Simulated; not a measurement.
# Al_N in AlN (P6_3mc), charge 0, part 2 of 2

One charge state (0) of a antisite in AlN (P6_3mc), run in a cell of 72 host atoms with 1 N taken out and 1 Al put in.

Plane-wave PAW DFT, r2SCAN and PBEsol; relaxation and single points of a defect supercell.

So far: Set-up; Relaxing the atoms, r2SCAN.

## (3) Levels and charges at this geometry

Level of this step: plane-wave PAW DFT, r2SCAN; single point of a neutral defect supercell on the structure relaxed with r2SCAN.

The relaxed structure is kept and the sampling changed to a 2×2×2 shifted mesh. This run also reports how far each state near the gap is spread, and the spin density at the nuclei.

The sampling is now a 2×2×2 shifted mesh.

Input file q0_M2.point/input.yaml:

```yaml
crystal:
  checkpoint: "../q0_M2.relax.run"
  host: checkpoint
basis:
  ecutwfc: 500
  xc_grid: 2
hamiltonian:
  xc: r2scan
kpoints:
  mp_grid: { grid: [2, 2, 2], shift: [0.5, 0.5, 0.5] }
magnetization:
  spin_polarized: true
  initial_magnetization: 2
  spin_locking: { lock_magnetization: hard }
scf:
  occupations: { method: fermi_dirac, width: 0.01 }
  max_iter: 80
output:
  forces: true
  eigenvalues: true
  charged_corrections:
    epsilon: [4.48, 4.48, 4.71]
    static_epsilon: [8.13, 8.13, 9.66]
    defect_position: [0.555556, 0.444444, 0.440398]
  eigenstates: { localisation: true }
  populations: true
  efg: {}
  band_densities: [{ bands: [v1, v1] }, { bands: [c1, c1] }]
  write_density: true
  write_potential: true
  volumetric_format: npy
  elf: true
checkpoint:
  read: "../q0_M2.relax.run"
  write: "../q0_M2.point.run"
  compress: false
  write_wavefunctions: false
  write_every: 100000
```

The run is started by

```sh
dft run input.yaml --threads 4 --pin off --max-ram 7536MiB --backend cpu --events-out ev --progress --plain --runs-dir out
```

Numbers of over 12 decimals in the logs are rounded to 6 here.

The program printed:

```text
[...]
crystal.checkpoint: the structure is that of <dir>, a `relax` run, at its step 11: its result, under r2scan at a charge of 0 e; 72 atoms read, 0 with a starting moment; crystal.structure_sha256 for this input is
[...]
Crystal: 72 atoms, lattice volume = 749.039 Å³
Basis set: ecut = 500 eV, 18913 PW (Γ), exchange–correlation on 144×144×150 points (8 copies of the dense FFT grid, shifted against one another)
Bands: 216, of which v1, the nominal top of the filled ones, is band 143 counted from 1 (142 counted from 0)
Symmetry: 1 space group operations
[...]
k-points: 4 of 8 (time reversal used)
[...]
Stability of the state it starts from, as read at its close in the collinear treatment: not read, because the mixer in use, unlike msr1, does not test its closes by its own steps (another_mixer); its run was given moments
Starting moments: Σ|m| = 2 μB on 72 of 72 sites; this step starts from the density that it was given
[...]
SCF iter  10: F=-33568.637347 eV  HF=-33568.637347 eV  |F-HF|=8.53e-9  |Δ(HF+E_count)|=   5.98e-8  Δρ=1.36e-6 (↑1.29e-6 ↓1.36e-6)  dr2=2.92e-8  dr2_τ=2.87e-10  dr2_m=7.92e-10  M=2.000 μB ∫|m|=2.215 μB  ethr=3.50e-11  ⟨swp⟩=11.9  Hψ=9691  notcnv=0
SCF 1 converged in 10 iterations: F = -33568.637347 eV  dr2 = 2.92e-8
[...]
this state was not tested for a lower state beside it, because the mixer in use, unlike msr1, does not test its closes by its own steps (another_mixer; see scf.mixing.algorithm and scf.lower_state_search)
SCF converged after 10 iterations
Magnetization: 2.0000 μB (144.0000 up, 142.0000 down)
Absolute magnetization: 2.2285 μB (∫|ρ↑−ρ↓|, with the PAW one-centre terms)
[...]
Per-site moments (μB) at R_I (Å): [(-0.000513144, 0.777702), (-0.000379168, 0.777862), (0.049877, 0.761327), [... 69 left out ...]
Free energy (F): -33568.637347 eV
[...]
Internal energy: -33568.637347 eV  (E = F + TS)
E sigma→0 (E₀):  -33568.637347 eV
Fermi energy:    10.260571 (↑ 11.045692, ↓ 10.260571) eV
[...]
--- Forces (eV/Å), atoms counted from 1 ---
  atom   1  Al     0.06256724     0.01601205    -0.09191205
  atom   2  Al    -0.09205260     0.04178216    -0.01114009
  atom   3  N      0.02599493    -0.01104328     0.02672029
  [... 22 atoms left out ...]
  atom  26  Al     0.07090018    -0.03221046    -0.01940431
  atom  27  N      0.03056751    -0.01900292     0.04010220
  [... 5 atoms left out ...]
  atom  33  Al    -0.03556407    -0.11382614     0.07118896
  atom  34  Al     0.00846282     0.07515813    -0.00699977
  atom  35  Al     0.01769383     0.02755945    -0.04018910
  [... 1 atom left out ...]
  atom  37  Al     0.05154632     0.02598685    -0.03676957
  [... 5 atoms left out ...]
  atom  43  N      0.02488936    -0.02381052     0.02603200
  [... 14 atoms left out ...]
  atom  58  Al    -0.04525922    -0.03981992     0.12770123
  atom  59  N      0.01764919    -0.01185269     0.01445100
  [... 13 atoms left out ...]
  max |Σ_I F_I| component: 3.33e-2 eV/Å
--- PAW observables at the nuclei: V_zz in 10²¹ V/m², potentials from the cell's mean, atoms counted from 1 ---
  [... 4 lines on atoms farther from the defect left out ...]
  atom   3  N  V_zz =    -1.084195   η = 0.8217   by run symmetry: allowed
            electrostatic potential = -516.790256 V   contact ρ = 1409.309480 e/Å³   contact ρ_s (e/Å³): all electrons +0.415582, valence +0.474020
  [... 44 lines on atoms farther from the defect left out ...]
  atom  26  Al V_zz =    +1.154246   η = 0.8126   by run symmetry: allowed
[...]
atom  27  N  V_zz =    +0.941265   η = 0.8122   by run symmetry: allowed
[...]
atom  33  Al V_zz =    +1.167631   η = 0.8783   by run symmetry: allowed
[...]
atom  34  Al V_zz =    +1.451105   η = 0.5264   by run symmetry: allowed
[...]
atom  35  Al V_zz =    -7.486532   η = 0.0161   by run symmetry: allowed
[...]
atom  37  Al V_zz =    +2.546284   η = 0.1141   by run symmetry: allowed
[...]
atom  43  N  V_zz =    +0.911415   η = 0.8826   by run symmetry: allowed
[...]
atom  58  Al V_zz =    +2.060755   η = 0.2346   by run symmetry: allowed
[...]
atom  59  N  V_zz =    -1.024158   η = 0.5286   by run symmetry: allowed
[...]
--- Band table (eV; the first three rows and the last of 8) ---
[...]
[... further k-points left out ...]
--- Löwdin populations: 72 sites ---
  site symbol       q [e]    m [muB]
     0     Al      1.8337    -0.0034
     1     Al      1.8301    -0.0029
     2      N      6.0701     0.0597
  [... 22 atoms left out ...]
    25     Al      2.0717     0.1538
    26      N      6.0639     0.0659
  [... 5 atoms left out ...]
    32     Al      2.0700    -0.0207
    33     Al      2.0640     0.1722
    34     Al      3.3745     0.9424
  [... 1 atom left out ...]
    36     Al      1.8492    -0.0150
  [... 5 atoms left out ...]
    42      N      6.0649     0.0646
  [... 14 atoms left out ...]
    57     Al      2.0462     0.2039
    58      N      6.0698     0.0581
  [... 13 atoms left out ...]
  spilling = 0.009096 (of n_electrons = 286.000000)
--- Band densities, each state counted as filled ---
  window                                       electrons  max residual (eV)  cut levels
  bands: [v1, v1]                    1.000000 + 1.000000             2.7e-4           0
  bands: [c1, c1]                    1.000000 + 1.000000             2.5e-4           0
```

Elapsed: 3.2 min, on 4 threads of Arm Neoverse V1, shared host; peak memory 4.5 GiB.

Under r2SCAN at a 2×2×2 shifted mesh the largest force component on this structure is 0.13 eV/Å, so it isn't at rest in these settings.

States next to the filling edge at the first k-point, on the run's own zero (eigenstates.tsv). The participation number counts the atoms that a state is spread over, of 72; bands count from 0.

```
spin  band  energy (eV)  occupation  participation  largest share on  share
down   136        6.563        1.00           35.5               N60   0.06
down   137        6.582        1.00           36.9               N28   0.05
down   138        6.643        1.00           31.0               N36   0.09
down   139        6.718        1.00           41.4               N28   0.05
down   140        7.188        1.00           10.7              Al35   0.27
down   141        9.796        1.00            7.5              Al35   0.31
down   142       10.694        0.00            7.2              Al35   0.31
down   143       10.921        0.00            7.0              Al35   0.31
down   144       12.696        0.00           42.8              Al34   0.05
down   145       12.870        0.00           59.3              Al35   0.04
down   146       13.036        0.00           49.8              Al58   0.06
  up   138        6.605        1.00           43.5              Al35   0.04
  up   139        6.640        1.00           33.4               N36   0.10
  up   140        6.710        1.00           42.2               N28   0.04
  up   141        9.109        1.00            6.6              Al35   0.32
  up   142        9.332        1.00            6.6              Al35   0.32
  up   143        9.629        1.00            7.3              Al35   0.32
  up   144       12.660        0.00           43.3              Al26   0.05
  up   145       12.766        0.00           49.9              Al35   0.06
  up   146       12.961        0.00           47.1              Al58   0.07
  up   147       13.069        0.00           57.7              Al34   0.04
  up   148       13.114        0.00           57.9              Al26   0.06
```

Under r2SCAN at the first k-point of a 2×2×2 shifted mesh, the highest filled state is spin down, spread over 7 of 72 atoms, and the lowest empty one, 0.90 eV above it, is spin down, spread over 7 of 72 atoms.

Valence electrons by atom (Löwdin), nearest atoms first, with the excess over far atoms of the same element, which can also hold differences between inequivalent host sites (the log counts sites from 0):

```
atom  distance from the centre (Å)  electrons  excess
Al35                          0.28      3.374   1.529
Al58                          2.17      2.046   0.201
Al34                          2.19      2.064   0.219
Al26                          2.20      2.072   0.226
Al33                          2.56      2.070   0.225
Al37                          2.99      1.849   0.004
 N27                          3.13      6.064  -0.021
 N43                          3.14      6.065  -0.020
```

The largest moments in the atoms' spheres: Al35 0.27, N27 0.05, N43 0.05, N11 0.05, N3 0.05, N59 0.05 μB.

Contact couplings A = (2/3) μ0 ge μB gN μN ρs / (2S h), for each element's most abundant magnetic isotope:

```
atom  isotope  distance from the centre (Å)  contact spin density (e/Å³)  A (MHz)
Al58     27Al                          2.17                         1.81    156.1
Al34     27Al                          2.19                         1.53    132.4
Al26     27Al                          2.20                         1.36    117.2
Al35     27Al                          0.28                        0.724     62.5
Al42     27Al                          4.78                        0.248     21.4
Al10     27Al                          4.78                        0.218     18.8
Al18     27Al                          4.78                        0.184     15.9
 N27      14N                          3.13                        0.502     12.0
 N43      14N                          3.14                        0.485     11.6
 N11      14N                          3.15                        0.445     10.7
```

Spin density in the ac plane at fractional y = 0.444, through the centre, with atoms of Al and N within 0.45 Å of it.

Ten even steps from '_' (-0.02 e/Å³) to '@' (0.14 e/Å³), each cell a mean:
```
....................................................
....................................................
....................................................
....................................................
....................................................
....................................................
....................................................
....................................................
........................________....................
........................________..::................
....................::::..____..--==--::............
....................--++--..__::**##**--............
......::--::++==..::++##**--..::%%@@##==..::++--::::
......::----%%==..::++%%##::....++%%**--..::##====::
............::::....==****--....::==--::....::......
....................--==++--..__....................
......................::----..______................
..........................::..______................
....................................................
....................................................
....................................................
....................................................
....................................................
....................................................
```
Columns run along a (9.3 Å), rows up along c (10.0 Å). Atoms in or near the plane, at fractional coordinates: Al at (0.23, 0.25), N at (0.22, 0.44), Al at (0.21, 0.75), N at (0.22, 0.94), Al at (0.56, 0.18), Al at (0.55, 0.41), Al at (0.55, 0.74), N at (0.56, 0.94), Al at (0.89, 0.25), N at (0.89, 0.44), Al at (0.89, 0.75), N at (0.89, 0.94).

Electrostatic potential energy in the ac plane at fractional y = 0.444, through the centre, with atoms of Al and N within 0.45 Å of it. With pseudopotentials it is smooth inside the atoms' cores, unlike the true potential.

Ten even steps from '0' (-37 eV) to '9' (11 eV), each cell a mean:
```
87884005887882006887872027
99983004988982006988970007
99997348999997459999995359
99998778999998889999987778
99976666899976667899976667
89976886799866876899867876
89976776799866876899866766
99987667999986667999986668
99999889999998889999998889
99999999999999999999999999
88899999888999999998899999
87788778888998889988898789
87884005999876667898971017
99983004999867886899971007
99997448999967876899995359
99998778999986668999987789
99986666799998889999866667
89976886699987668999867876
99986776799976776899867766
99997667899976886799976668
99999889999976666899998889
99999999999987678999999999
88899999998999999998999999
87788779987898679987898789
```
Columns run along a (9.3 Å; values clipped at the 3rd and 97th percentile), rows up along c (10.0 Å). Atoms in or near the plane, at fractional coordinates: Al at (0.23, 0.25), N at (0.22, 0.44), Al at (0.21, 0.75), N at (0.22, 0.94), Al at (0.56, 0.18), Al at (0.55, 0.41), Al at (0.55, 0.74), N at (0.56, 0.94), Al at (0.89, 0.25), N at (0.89, 0.44), Al at (0.89, 0.75), N at (0.89, 0.94).

ELF of down spins in the ac plane at fractional y = 0.444, through the centre, with atoms of Al and N within 0.45 Å of it. It is the smooth field of the valence electrons, not physical close to the nuclei.

Ten even steps from '0' (0.02) to '9' (0.98), each cell a mean:
```
61488458841687358732687478
51377237741587248732685158
41268887620368887511478787
10137876200136875200157875
12211111122212221122211221
56640000566630001566520002
77762002677750003777740004
77763003566641003666641015
56542001344322222345421013
23210001112245642222110001
11123444212589985311134442
41267777633899998522577777
61488458743786345523786468
51377237742331333533685258
30268888631122216741478887
10036887310267789841258874
12211221111269999621112221
56640000344335775323300002
77762001676530001356630005
77763003677740001577751015
56542002466640001566531013
23310000134321221234210001
11123442111124553211113442
41268777520367777511367777
```
Columns run along a (9.3 Å), rows up along c (10.0 Å). Atoms in or near the plane, at fractional coordinates: Al at (0.23, 0.25), N at (0.22, 0.44), Al at (0.21, 0.75), N at (0.22, 0.94), Al at (0.56, 0.18), Al at (0.55, 0.41), Al at (0.55, 0.74), N at (0.56, 0.94), Al at (0.89, 0.25), N at (0.89, 0.44), Al at (0.89, 0.75), N at (0.89, 0.94).

## (4) Single point, PBEsol

PBEsol on the same structure is run to see how far the result rests on the functional, though not on the errors that semilocal functionals share; the sampling changes too, to one point at (¼, ¼, ¼), so differences hold both changes.

The sampling is now one point at (¼, ¼, ¼).

Input file q0_M2.pbesol/input.yaml:

```yaml
crystal:
  checkpoint: "../q0_M2.relax.run"
  host: checkpoint
basis:
  ecutwfc: 420
  xc_grid: 2
hamiltonian:
  xc: pbesol
kpoints:
  mp_grid: { grid: [1, 1, 1], shift: [0.25, 0.25, 0.25] }
magnetization:
  spin_polarized: true
  initial_magnetization: 2
  spin_locking: { lock_magnetization: hard }
scf:
  occupations: { method: fermi_dirac, width: 0.01 }
  max_iter: 80
output:
  forces: true
  eigenvalues: true
  charged_corrections:
    epsilon: [4.48, 4.48, 4.71]
    static_epsilon: [8.13, 8.13, 9.66]
    defect_position: [0.555556, 0.444444, 0.440398]
checkpoint:
  write: "../q0_M2.pbesol.run"
  compress: false
  write_wavefunctions: false
  write_every: 100000
```

The program printed:

```text
[...]
Crystal: 72 atoms, lattice volume = 749.039 Å³
Basis set: ecut = 420 eV, 14685 PW (Γ), exchange–correlation on 128×128×144 points (8 copies of the dense FFT grid, shifted against one another)
Bands: 216, of which v1, the nominal top of the filled ones, is band 143 counted from 1 (142 counted from 0)
Symmetry: 1 space group operations
[...]
k-points: 1
[...]
Starting moments: Σ|m| = 2 μB on 1 of 72 sites
[...]
SCF iter   1: F=—  HF=-32796.864459 eV  |F-HF|=—  |Δ(HF+E_count)|=         —  Δρ=6.46e-2 (↑6.46e-2 ↓6.35e-2)  dr2=1.52e2  dr2_m=8.47e-2  M=2.000 μB ∫|m|=2.025 μB  β_m=0.30  ethr=3.10e-3  ⟨swp⟩=5.0  Hψ=1664  notcnv=0  defer=105
[...]
E sigma→0 (E₀):  -32749.949382 eV
Fermi energy:    9.969596 (↑ 10.795327, ↓ 9.969596) eV
[...]
--- Forces (eV/Å), atoms counted from 1 ---
  atom   1  Al    -0.00619308     0.02588077     0.04799277
  atom   2  Al     0.04514646     0.00762713    -0.00594612
  atom   3  N     -0.02342021     0.03915837    -0.05654381
  [... 22 atoms left out ...]
  atom  26  Al    -0.01939227    -0.07212692     0.05172322
  atom  27  N      0.00841417     0.04942665    -0.05424951
  [... 5 atoms left out ...]
  atom  33  Al    -0.00500393     0.01549419    -0.14635119
  atom  34  Al    -0.06317823     0.04088675     0.03537767
  atom  35  Al     0.01550505    -0.01142115    -0.12918485
  [... 1 atom left out ...]
  atom  37  Al     0.00096941    -0.00787628     0.02021912
  [... 5 atoms left out ...]
  atom  43  N      0.03912769    -0.01021298    -0.04231107
  [... 14 atoms left out ...]
  atom  58  Al     0.03650478     0.04640712     0.01892224
  atom  59  N     -0.01045399    -0.05146475    -0.04477888
  [... 13 atoms left out ...]
  max |Σ_I F_I| component: 4.44e-5 eV/Å
--- Band table (eV) ---
[...]
[key lines of the parts left out:]
SCF converged after 13 iterations
Magnetization: 2.0000 μB (144.0000 up, 142.0000 down)
Free energy (F): -32749.949382 eV
```

Wall time 32 s (4 threads); peak memory 1.9 GiB; 2.1 min of CPU time.

Under PBEsol at one point at (¼, ¼, ¼) the largest force component on this structure is 0.15 eV/Å, so it isn't at rest in these settings. Filled and empty levels lie 0.45 eV apart, against 0.92 eV under r2SCAN at the same k-points.

The largest moments in the atoms' spheres: Al35 0.26, N27 0.05, N43 0.05, N11 0.05, N59 0.04, Al58 0.04 μB.

From the caveats of place-levels on the r2SCAN run of this state at a 2×2×2 shifted mesh, each cut to its opening words:

- charge 0 (2 μB): the far atoms show a dipole or second moment of the defect's charge, for which the correction takes or leaves out 0.068 eV: further moments aren't read, and [...]
- charge 0 (2 μB): its displacements don't fall off away from the defect: farther atoms stand 0.045 Å off the host's places
- charge 0 (2 μB): flagged: stability check not made

## (5) Outcome

```
charge                                                                 : 0
total moment                                                           : 2.00 μB, locked in the input
energy gained in the first finished relaxation of this state as set up : 10.19 eV, from the randomly displaced start
largest displacement from the ideal sites (r2SCAN)                     : 0.66 Å
neighbours of Al35 (r2SCAN)                                            : Al 2.29, Al 2.29, Al 2.30, Al 2.31, N 2.99, N 3.02 Å
move of Al35 off its site                                              : 0.28 Å
highest filled state at the first k-point                              : spin down, spread over 7 of 72 atoms
lowest empty state at the first k-point                                : 0.90 eV above it, spin down, spread over 7 of 72 atoms
largest contact hyperfine coupling                                     : 156 MHz (27Al, Al58)
```

At charge 0 the cell relaxes by 10.19 eV from its start (a figure that depends in part on that start) in its first finished relaxation; after the last one (r2SCAN) atoms stand up to 0.66 Å from the ideal sites; at the first k-point the highest filled state is spread over 7 of 72 atoms and the lowest empty one lies 0.90 eV above it. place-levels (r2SCAN) holds charge 0 at 2 μB (lowest) and 0 μB (0.47 eV over the lowest), and puts (+1/0) at 2.84 eV and (0/−1) at 3.63 eV above the valence top, with a gap of 4.88 eV. The energy fell by 10.189 eV from the randomly displaced start; against the sites as typed, Al33 ends farthest off, by 0.66 Å, once the mean shift is taken out. Under r2SCAN at a 2×2×2 shifted mesh the largest force component on this structure is 0.13 eV/Å, so it isn't at rest in these settings. Limits: r2SCAN makes the gap too small and tends to spread out bound carriers; force components of up to 0.13 eV/Å remain in a run at the final settings.

[Logs are printed without paths, hosts, clocks, repeated set-up lines and the standing remarks that a program may print on its own settings, such as how far it seeks lower states.]

[Hosts, paths, dates, database ids (printed as entryN), source tags and the programs' standing remarks are cut or masked in the printed files.]

[A defect's name tells the site on which it was built; relaxed atoms can leave that site.]

[For some hosts the program warned that the k-mesh of the response run may be too coarse for force constants and the static dielectric constant; such warnings are not shown here.]
